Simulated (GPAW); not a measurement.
Planning a run of GPAW 26.7.0 on MgTe (P6_3mc). The input:

```python
import json
import numpy as np
from gpaw.mpi import world
from gpaw.response.g0w0 import G0W0

gw = G0W0('full.gpw',
    filename='gw',
    kpts=[0],
    bands=(14, 18),
    ecut=48,
    nbands=97,
    integrate_gamma='WS',
    frequencies={'type': 'nonlinear', 'domega0': 0.1, 'omega2': 15.0},
    eta=0.1,
    nblocksmax=True)
gw.calculate()
res = {mode: {k: v for k, v in r.items() if k != 'sigma_eskwn'}
       for mode, r in gw.all_results.items()}

if world.rank == 0:
    with open('result.json', 'w') as f:
        json.dump(res, f, default=lambda x: x.tolist())
```

```sh
mpirun -n 4 gpaw python run.py
```

The stored states that it reads are on a 3×3×2 mesh. It takes space group P6_3mc (No. 186, hexagonal). The conventional cell has a = 4.520 Å, b = 4.520 Å, c = 7.330 Å, α = 90.00°, β = 90.00°, γ = 120.00°. Nearest to Mg lie 4 Te at 2.74 to 2.82 Å. Nearest to Te lie 4 Mg at 2.74 to 2.82 Å. Farther neighbours and most contacts between anions are not listed.

How long will it take on 4 MPI ranks of Arm Neoverse V2, shared host, and how much memory?

It took 20 s; on shared hardware allow 10 s to 40 s. Peak host memory was 1.3 GiB.

The screening grows as filled bands × empty bands × pairs of k points, times the square of the screening basis for the matrix.

[Paths, hosts, dates, memory and timing lines, banners, echoed tables and standing remarks are left out of the program output.]

[Logs are printed without paths, hosts, clocks, repeated set-up lines and the standing remarks that a program may print on its own settings, such as how far it seeks lower states.]

[Runs of the session that timed out or met a known fault of the program may be left out.]

[Hosts, paths, dates, database ids (printed as entryN), source tags and the programs' standing remarks are cut or masked in the printed files.]
